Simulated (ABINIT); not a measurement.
# SnS2 (P-3m1): a self-consistent loop beyond G0W0, cycle by cycle

How far does self-consistency move the gap of SnS2 (P-3m1)?

Program: ABINIT 10.8.3. Level of theory: PBE and many-body steps on it, plane waves. Results are calculated unless marked as measured.

### Step 1. Set-up

It takes space group P-3m1 (No. 164, trigonal). Conventional cell: a = 3.646 Å, b = 3.646 Å, c = 5.893 Å, α = 90.00°, β = 90.00°, γ = 120.00°. Nearest to Sn lie 6 S at 2.58 Å. Nearest to S lie 3 Sn at 2.58 Å. Farther neighbours and most contacts between anions are not listed.

 The runs that relaxed it are not among those shown.

### Step 2. Empty states on the mesh, 3×3×2 mesh, 139 bands

This step: ABINIT 10.8.3; DFT, PBE, plane waves, norm-conserving pseudopotentials.

The sums over transitions need many empty states on a uniform mesh; this step solves for them.

run.abi

```
acell 3*1.0 Angstrom
rprim 
  3.645599877581 0.000000028408 0.000000000000
  -1.822799963392 3.157182091815 0.000000000000
  0.000000000000 0.000000000000 5.893400000000
ntypat 2
znucl 50 16
natom 3
typat 1 2 2
xred 
  0.000000000000 0.000000000000 0.000000000000
  0.333333333333 0.666666666667 0.252321583226
  0.666666666667 0.333333333333 0.747678416774
pp_dirpath "pseudos"
pseudos "Sn.upf, S.upf"
ecut 38
ngkpt 3 3 2
nshiftk 1
shiftk 0 0 0
kptopt 1
chksymbreak 0
iscf -2
irdden 1
istwfk *1
nband 139
nbdbuf 12
tolwfr 1e-09
nstep 60
prtvol 0
indata_prefix "in"
outdata_prefix "out"
tmpdata_prefix "tmp"
```

Run with:

```
> OMP_NUM_THREADS=1 mpirun -n 4 abinit run.abi > log
```

Numbers of over 12 decimals in the logs are rounded to 6 here.

What it wrote:

```text
.Version 10.8.3 of ABINIT. v10.8.2 released Aug 2026.

 Symmetries : space group P-3 m 1 (#164); Bravais hP (primitive hexag.)
[... echo of the input left out ...]
== DATASET  1 ==================================================================
-   mpi_nproc: 4, omp_nthreads: 1 (-1 if OMP is not activated)

--- !DatasetInfo
iteration_state: {dtset: 1, }
dimensions: {natom: 3, nkpt: 6, mband: 139, nsppol: 1, nspinor: 1, nspden: 1, mpw: 5179, }
cutoff_energies: {ecut:  38.0, pawecutdg:  -1.0, }
[...]
2.64797    2.72567    2.75352    2.75352    2.76027    2.76027    2.76681    2.79475
   2.79582    2.79582    2.87880    2.87880    2.89562    2.89911    2.92719    2.94727
   2.95367    2.95588    2.96730
 prteigrs : prtvol=0 or 1, do not print more k-points.

== END DATASET(S) ==============================================================
================================================================================

 -outvars: echo values of variables after computation  --------
            nband         139
             nkpt           6
          spgroup         164
 [... the other variables as echoed above ...]

 Calculation completed.
```

The job ended after 54 s (4 MPI ranks of Intel Xeon Platinum 8488C (Sapphire Rapids), shared host; peak memory 0.39 GiB; 3.6 min of CPU time).

This step gave:

```
gap                                                           : 1.875 eV
k of the valence top                                          : 0, 0, 0
k of the conduction bottom                                    : 0.3333, 0, 0.5
least direct gap                                              : 1.924 eV
k points computed                                             : 6
lowest point of the top converged band, above the valence top : 70.5425 eV
```

On this mesh the gap is 1.875 eV.

The density comes from a self-consistent run that is not shown.

### Step 3. Screening, 3×3×2 mesh, 127 bands, screening to 136.1 eV

The RPA dielectric matrix is built and inverted for each q.

This step: RPA screening on PBE, plane waves, norm-conserving pseudopotentials.

Changes to run.abi since step 2:

```diff
@@ -21,10 +21,11 @@
 chksymbreak 0
-iscf -2
-irdden 1
 istwfk *1
-nband 139
-nbdbuf 12
-tolwfr 1e-09
-nstep 60
-prtvol 0
+occopt 1
+irdwfk 1
+optdriver 3
+nband 127
+ecuteps 5
+inclvkb 2
+awtr 1
+symchi 1
 indata_prefix "in"
```

What it wrote:

```text
.Version 10.8.3 of ABINIT. v10.8.2 released Aug 2026.

 Symmetries : space group P-3 m 1 (#164); Bravais hP (primitive hexag.)
[... echo of the input left out ...]
== DATASET  1 ==================================================================
-   mpi_nproc: 4, omp_nthreads: 1 (-1 if OMP is not activated)

--- !DatasetInfo
iteration_state: {dtset: 1, }
dimensions: {natom: 3, nkpt: 6, mband: 127, nsppol: 1, nspinor: 1, nspden: 1, mpw: 5179, }
cutoff_energies: {ecut:  38.0, pawecutdg:  -1.0, }
electrons: {nelect:   3.40000000E+01, charge:   0.00000000E+00, occopt:   1.00000000E+00, tsmear:   1.00000000E-02, }

 SCREENING: Calculation of the susceptibility and dielectric matrices

 Based on a program developped by R.W. Godby, V. Olevano, G. Onida, and L. Reining.
 Incorporated in ABINIT by V. Olevano, G.-M. Rignanese, and M. Torrent.
.Using double precision arithmetic ; gwpc =  8

[... cell and pseudopotentials left out ...]
--------------------------------------------------------------------------------

 ==== K-mesh for the wavefunctions ====
 Number of points in the irreducible wedge :     6
[... list of points left out ...]
 Together with 12 symmetry operations and time-reversal symmetry
 yields    18 points in the full Brillouin Zone.

 ==== Q-mesh for the screening function ====
 Number of points in the irreducible wedge :     6
[... list of points left out ...]
 Together with 12 symmetry operations and time-reversal symmetry
 yields    18 points in the full Brillouin Zone.

 setmesh: FFT mesh size selected  =    24x   24x   45
          total number of points  =        25920

 vcoul_init : cutoff-mode = AUXILIARY_FUNCTION
 q-points for optical limit:   1
     1)      0.000010    0.000020    0.000030

- screening: taking advantage of time-reversal symmetry
- Maximum band index for partially occupied states nbvw = 17
- Remaining bands to be divided among processors   nbcw = 110
- Number of bands treated by each node ~27

 Number of electrons calculated from density =   34.0000; Expected =   34.0000
 average of density, n =  0.074276
 r_s =    1.4758
 omega_plasma =   26.2893 [eV]

 calculating chi0 at frequencies [eV] :
  1    0.000000E+00    0.000000E+00
  2    0.000000E+00    2.628933E+01

--------------------------------------------------------------------------------
  q-point number  1        q = ( 0.000000, 0.000000, 0.000000) [r.l.u.]
--------------------------------------------------------------------------------
[... chi0 elements left out ...]
 For q-point:  0.000010 0.000020 0.000030
  dielectric constant =  11.3926
  dielectric constant without local fields =  13.2681

  Average fulfillment of the sum rule on Im[epsilon] for q-point    1 :     64.32  [%]
[... wings left out ...]
  q-point number  2        q = ( 0.333333, 0.000000, 0.000000) [r.l.u.]
--------------------------------------------------------------------------------
[... chi0 elements left out ...]
  Average fulfillment of the sum rule on Im[epsilon] for q-point    2 :     68.91  [%]

 [... 4 further q-points ...]
```

Wall time 25 s (4 MPI ranks); peak memory 0.83 GiB.

Numbers from this step:

```yaml
eps_infinity_with_local_fields_on_this_mesh_along_the_program_s_q_direction: 11.39
the_same_without_local_fields: 13.27
plasma_frequency: 26.29 eV
plane_waves_in_the_screening_matrix: 251
```

Local fields lower ε∞ by 14 %. On a Γ-centred mesh this coarse the value itself is usually too large, while a short band sum pulls it down.

### Step 4. G0W0

The self-energy is evaluated for the states that the input lists, and the levels follow from it, in one-shot runs by the linearised quasiparticle equation.

This step: G0W0 on PBE, plane waves, norm-conserving pseudopotentials.

Changes to run.abi since step 3:

```diff
@@ -24,8 +24,17 @@
 irdwfk 1
-optdriver 3
+optdriver 4
 nband 127
+gwcalctyp 0
+ecutsigx 38
+symsigma 1
+nkptgw 2
+kptgw 
+  0.0000000000 0.0000000000 0.0000000000
+  0.3333333333 0.0000000000 0.5000000000
+bdgw 
+  15 19
+  16 19
 ecuteps 5
-inclvkb 2
-awtr 1
-symchi 1
+irdscr 1
+ppmodel 1
 indata_prefix "in"
```

What it wrote:

```text
.Version 10.8.3 of ABINIT. v10.8.2 released Aug 2026.

 Symmetries : space group P-3 m 1 (#164); Bravais hP (primitive hexag.)
[... echo of the input left out ...]
== DATASET  1 ==================================================================
-   mpi_nproc: 4, omp_nthreads: 1 (-1 if OMP is not activated)

--- !DatasetInfo
iteration_state: {dtset: 1, }
dimensions: {natom: 3, nkpt: 6, mband: 127, nsppol: 1, nspinor: 1, nspden: 1, mpw: 5179, }
cutoff_energies: {ecut:  38.0, pawecutdg:  -1.0, }
electrons: {nelect:   3.40000000E+01, charge:   0.00000000E+00, occopt:   1.00000000E+00, tsmear:   1.00000000E-02, }

 SIGMA: Calculation of the GW corrections

 Based on a program developped by R.W. Godby, V. Olevano, G. Onida, and L. Reining.
 Incorporated in ABINIT by V. Olevano, G.-M. Rignanese, and M. Torrent.
.Using double precision arithmetic ; gwpc =  8

[... cell and pseudopotentials left out ...]
--------------------------------------------------------------------------------

 ==== K-mesh for the wavefunctions ====
 Number of points in the irreducible wedge :     6
[... list of points left out ...]
 Together with 12 symmetry operations and time-reversal symmetry
 yields    18 points in the full Brillouin Zone.

 ==== Q-mesh for screening function ====
 Number of points in the irreducible wedge :     6
[... list of points left out ...]
 Together with 12 symmetry operations and time-reversal symmetry
 yields    18 points in the full Brillouin Zone.

 vcoul_init : cutoff-mode = AUXILIARY_FUNCTION
 q-points for optical limit:   1
     1)      0.000010    0.000020    0.000030
 setmesh: FFT mesh size selected  =    36x   36x   64
          total number of points  =        82944

 Number of electrons calculated from density =   34.0000; Expected =   34.0000
 average of density, n =  0.074276
 r_s =    1.4758
 omega_plasma =   26.2893 [eV]

 === KS Band Gaps ===
  >>>> For spin  1
   Minimum direct gap =   1.9244 [eV], located at k-point      :   0.0000  0.0000  0.0000
   Fundamental gap    =   1.8749 [eV], Top of valence bands at :   0.0000  0.0000  0.0000
                                       Bottom of conduction at :   0.3333  0.0000  0.5000
 SIGMA fundamental parameters:
 PLASMON POLE MODEL  1
 number of plane-waves for SigmaX                 5179
 number of plane-waves for SigmaC and W            251
 number of plane-waves for wavefunctions          5179
 number of bands                                   127
 number of independent spin polarizations            1
 number of spinorial components                      1
 number of k-points in IBZ                           6
 number of q-points in IBZ                           6
 number of symmetry operations                      12
 number of k-points in BZ                           18
 number of q-points in BZ                           18
 number of frequencies for dSigma/dE                 9
 frequency step for dSigma/dE [eV]                0.25
 number of omega for Sigma on real axis              0
 max omega for Sigma on real axis  [eV]           0.00
 zcut for avoiding poles [eV]                     0.10

 EPSILON^-1 parameters (SCR file):
 dimension of the eps^-1 matrix on file            251
 dimension of the eps^-1 matrix used               251
 number of plane-waves for wavefunctions          5179
 number of bands                                   127
 number of q-points in IBZ                           6
 number of frequencies                               2
 number of real frequencies                          1
 number of imag frequencies                          1

 matrix elements of self-energy operator (all in [eV])

 Perturbative Calculation

--- !SelfEnergy_ee
iteration_state: {dtset: 1, }
kpoint     : [   0.000,    0.000,    0.000, ]
spin       : 1
KS_gap     :    1.924
QP_gap     :    2.811
Delta_QP_KS:    0.886
data: !SigmaeeData |
     Band     E0 <VxcDFT>   SigX SigC(E0)      Z dSigC/dE  Sig(E)    E-E0       E
       15   4.423 -13.638 -16.286   2.160   0.769  -0.301 -14.013  -0.375   4.048
       16   4.423 -13.638 -16.286   2.160   0.769  -0.301 -14.013  -0.375   4.048
       17   4.746 -13.501 -16.066   2.058   0.771  -0.297 -13.892  -0.391   4.355
       18   6.671 -13.073  -8.876  -3.576   0.797  -0.255 -12.578   0.495   7.166
       19   8.466 -10.905  -6.205  -4.203   0.808  -0.237 -10.504   0.402   8.868

--- !SelfEnergy_ee
iteration_state: {dtset: 1, }
kpoint     : [   0.333,    0.000,    0.500, ]
spin       : 1
KS_gap     :    2.377
QP_gap     :    3.259
Delta_QP_KS:    0.882
data: !SigmaeeData |
     Band     E0 <VxcDFT>   SigX SigC(E0)      Z dSigC/dE  Sig(E)    E-E0       E
       16   3.696 -12.715 -15.586   2.266   0.772  -0.296 -13.182  -0.467   3.230
       17   4.244 -13.339 -16.038   2.171   0.769  -0.300 -13.745  -0.406   3.838
       18   6.621 -12.867  -8.978  -3.291   0.795  -0.258 -12.391   0.476   7.097
       19   9.731 -11.008  -6.284  -4.248   0.801  -0.248 -10.627   0.382  10.113

== END DATASET(S) ==============================================================
================================================================================

 -outvars: echo values of variables after computation  --------
           etotal      0.0000000000E+00
            nband         127
             nkpt           6
          spgroup         164
 [... the other variables as echoed above ...]

 Calculation completed.
```

It took 10 s on 4 MPI ranks; peak memory 0.8 GiB.

This step gave:

```yaml
g0w0_gap_on_the_points_computed: 2.742 eV
starting_gap_on_the_mesh: 1.875 eV
k_of_the_valence_top: 0, 0, 0
k_of_the_conduction_bottom: 0.3333, 0, 0.5
z_at_the_valence_top: 0.771
z_at_the_conduction_bottom: 0.795
least_direct_g0w0_gap_on_the_computed_points: 2.811 eV
```

The gap on the mesh goes from 1.87 eV to 2.74 eV, a correction of +0.87 eV.

### Step 5. QSGW, cycle 1

This step: QSGW on PBE, plane waves, norm-conserving pseudopotentials.

Changes to run.abi since step 4:

```diff
@@ -26,12 +26,20 @@
 nband 127
-gwcalctyp 0
+gwcalctyp 28
 ecutsigx 38
-symsigma 1
-nkptgw 2
+symsigma 0
+nkptgw 6
 kptgw 
   0.0000000000 0.0000000000 0.0000000000
+  0.3333333333 0.0000000000 0.0000000000
+  0.3333333333 0.3333333333 0.0000000000
+  0.0000000000 0.0000000000 0.5000000000
   0.3333333333 0.0000000000 0.5000000000
+  0.3333333333 0.3333333333 0.5000000000
 bdgw 
-  15 19
-  16 19
+  12 31
+  12 31
+  12 31
+  12 31
+  12 31
+  12 31
 ecuteps 5
@@ -39,2 +47,3 @@
 ppmodel 1
+rhoqpmix 0.3
 indata_prefix "in"
```

What it wrote:

```text
.Version 10.8.3 of ABINIT. v10.8.2 released Aug 2026.

 Symmetries : space group P-3 m 1 (#164); Bravais hP (primitive hexag.)
[... echo of the input left out ...]
== DATASET  1 ==================================================================
-   mpi_nproc: 4, omp_nthreads: 1 (-1 if OMP is not activated)

--- !DatasetInfo
iteration_state: {dtset: 1, }
dimensions: {natom: 3, nkpt: 6, mband: 127, nsppol: 1, nspinor: 1, nspden: 1, mpw: 5179, }
cutoff_energies: {ecut:  38.0, pawecutdg:  -1.0, }
electrons: {nelect:   3.40000000E+01, charge:   0.00000000E+00, occopt:   1.00000000E+00, tsmear:   1.00000000E-02, }

 SIGMA: Calculation of the GW corrections

 Based on a program developped by R.W. Godby, V. Olevano, G. Onida, and L. Reining.
 Incorporated in ABINIT by V. Olevano, G.-M. Rignanese, and M. Torrent.
.Using double precision arithmetic ; gwpc =  8

[... cell and pseudopotentials left out ...]
--------------------------------------------------------------------------------

 ==== K-mesh for the wavefunctions ====
 Number of points in the irreducible wedge :     6
[... list of points left out ...]
 Together with 12 symmetry operations and time-reversal symmetry
 yields    18 points in the full Brillouin Zone.

 ==== Q-mesh for screening function ====
 Number of points in the irreducible wedge :     6
[... list of points left out ...]
 Together with 12 symmetry operations and time-reversal symmetry
 yields    18 points in the full Brillouin Zone.

 vcoul_init : cutoff-mode = AUXILIARY_FUNCTION
 q-points for optical limit:   1
     1)      0.000010    0.000020    0.000030
 setmesh: FFT mesh size selected  =    36x   36x   64
          total number of points  =        82944

 Number of electrons calculated from density =   34.0000; Expected =   34.0000
[...]
KS_gap     :    2.377
QP_gap     :    3.504
Delta_QP_KS:    1.127
data: !SigmaeeData |
     Band     E_DFT   <VxcDFT>   E(N-1)  <Hhartree>   SigX  SigC[E(N-1)]    Z     dSigC/dE  Sig[E(N)]  DeltaE  E(N)_pert E(N)_diago
[...]
--- !SelfEnergy_ee
iteration_state: {dtset: 1, }
kpoint     : [   0.333,    0.333,    0.500, ]
spin       : 1
KS_gap     :    3.338
QP_gap     :    4.638
Delta_QP_KS:    1.300
data: !SigmaeeData |
     Band     E_DFT   <VxcDFT>   E(N-1)  <Hhartree>   SigX  SigC[E(N-1)]    Z     dSigC/dE  Sig[E(N)]  DeltaE  E(N)_pert E(N)_diago
[...]
30    22.578   -11.766    22.578    34.344    -4.679    -6.691     1.000     0.000   -11.371     0.395    22.973    23.035
       31    22.578   -11.766    22.578    34.344    -4.679    -6.692     1.000     0.000   -11.371     0.395    22.973    23.040

 New Fermi energy :        2.104827E-01 Ha ,    5.727526E+00 eV

 === QP Band Gaps ===
  >>>> For spin  1
   Minimum direct gap =   3.0333 [eV], located at k-point      :   0.0000  0.0000  0.0000
   Fundamental gap    =   2.9771 [eV], Top of valence bands at :   0.0000  0.0000  0.0000
                                       Bottom of conduction at :   0.3333  0.0000  0.5000

 writing QP data on file : out_QPS

 Convergence of QP corrections
 >>>>> For spin  1 <<<<<
.  kptgw no:  1; Maximum DeltaE = ( -11.371   0.003) for band index:  9
.  kptgw no:  2; Maximum DeltaE = (   0.617  -0.000) for band index: 18
.  kptgw no:  3; Maximum DeltaE = (   0.436  -0.018) for band index: 10
.  kptgw no:  4; Maximum DeltaE = (  -0.477   0.000) for band index: 16
.  kptgw no:  5; Maximum DeltaE = (   0.809   0.003) for band index: 10
.  kptgw no:  6; Maximum DeltaE = (   0.462  -0.034) for band index:  7

== END DATASET(S) ==============================================================
================================================================================

 -outvars: echo values of variables after computation  --------
           etotal      0.0000000000E+00
            nband         127
             nkpt           6
          spgroup         164
 [... the other variables as echoed above ...]

 Calculation completed.
```

It took 91 s on 4 MPI ranks; peak memory 1.4 GiB; 6.1 min of CPU time.

This step gave:

| Quantity | Value |
| --- | --- |
| quasiparticle gap on the mesh | 2.977 eV |
| gap of the density functional on the mesh | 1.875 eV |
| k of the valence top | 0, 0, 0 |
| k of the conduction bottom | 0.3333, 0, 0.5 |
| Z at the valence top | 1 |
| Z at the conduction bottom | 1 |
| least direct quasiparticle gap on the computed points | 3.033 eV |

Against G0W0 in ABINIT (3×3×2 mesh, 127 bands, screening to 136.1 eV, Godby-Needs plasmon pole), the gap moves by +0.235 eV.

(Continued in part 2 of 3.)

[Paths, hosts, dates, memory and timing lines, banners, echoed tables and standing remarks are left out of the program output.]

[Logs are printed without paths, hosts, clocks, repeated set-up lines and the standing remarks that a program may print on its own settings, such as how far it seeks lower states.]

[Runs of the session that timed out or met a known fault of the program may be left out.]

[Hosts, paths, dates, database ids (printed as entryN), source tags and the programs' standing remarks are cut or masked in the printed files.]

[G0W0 gaps are taken among the corrected bands and points alone; a level outside them can change the order at an edge.]

[Where the unnamed code stands beside ABINIT at settings called matched, ABINIT's density can come from a denser mesh and the files from another edition; pairs whose starting gaps differed by over 0.03 eV were left out, so agreement reads better than it is.]
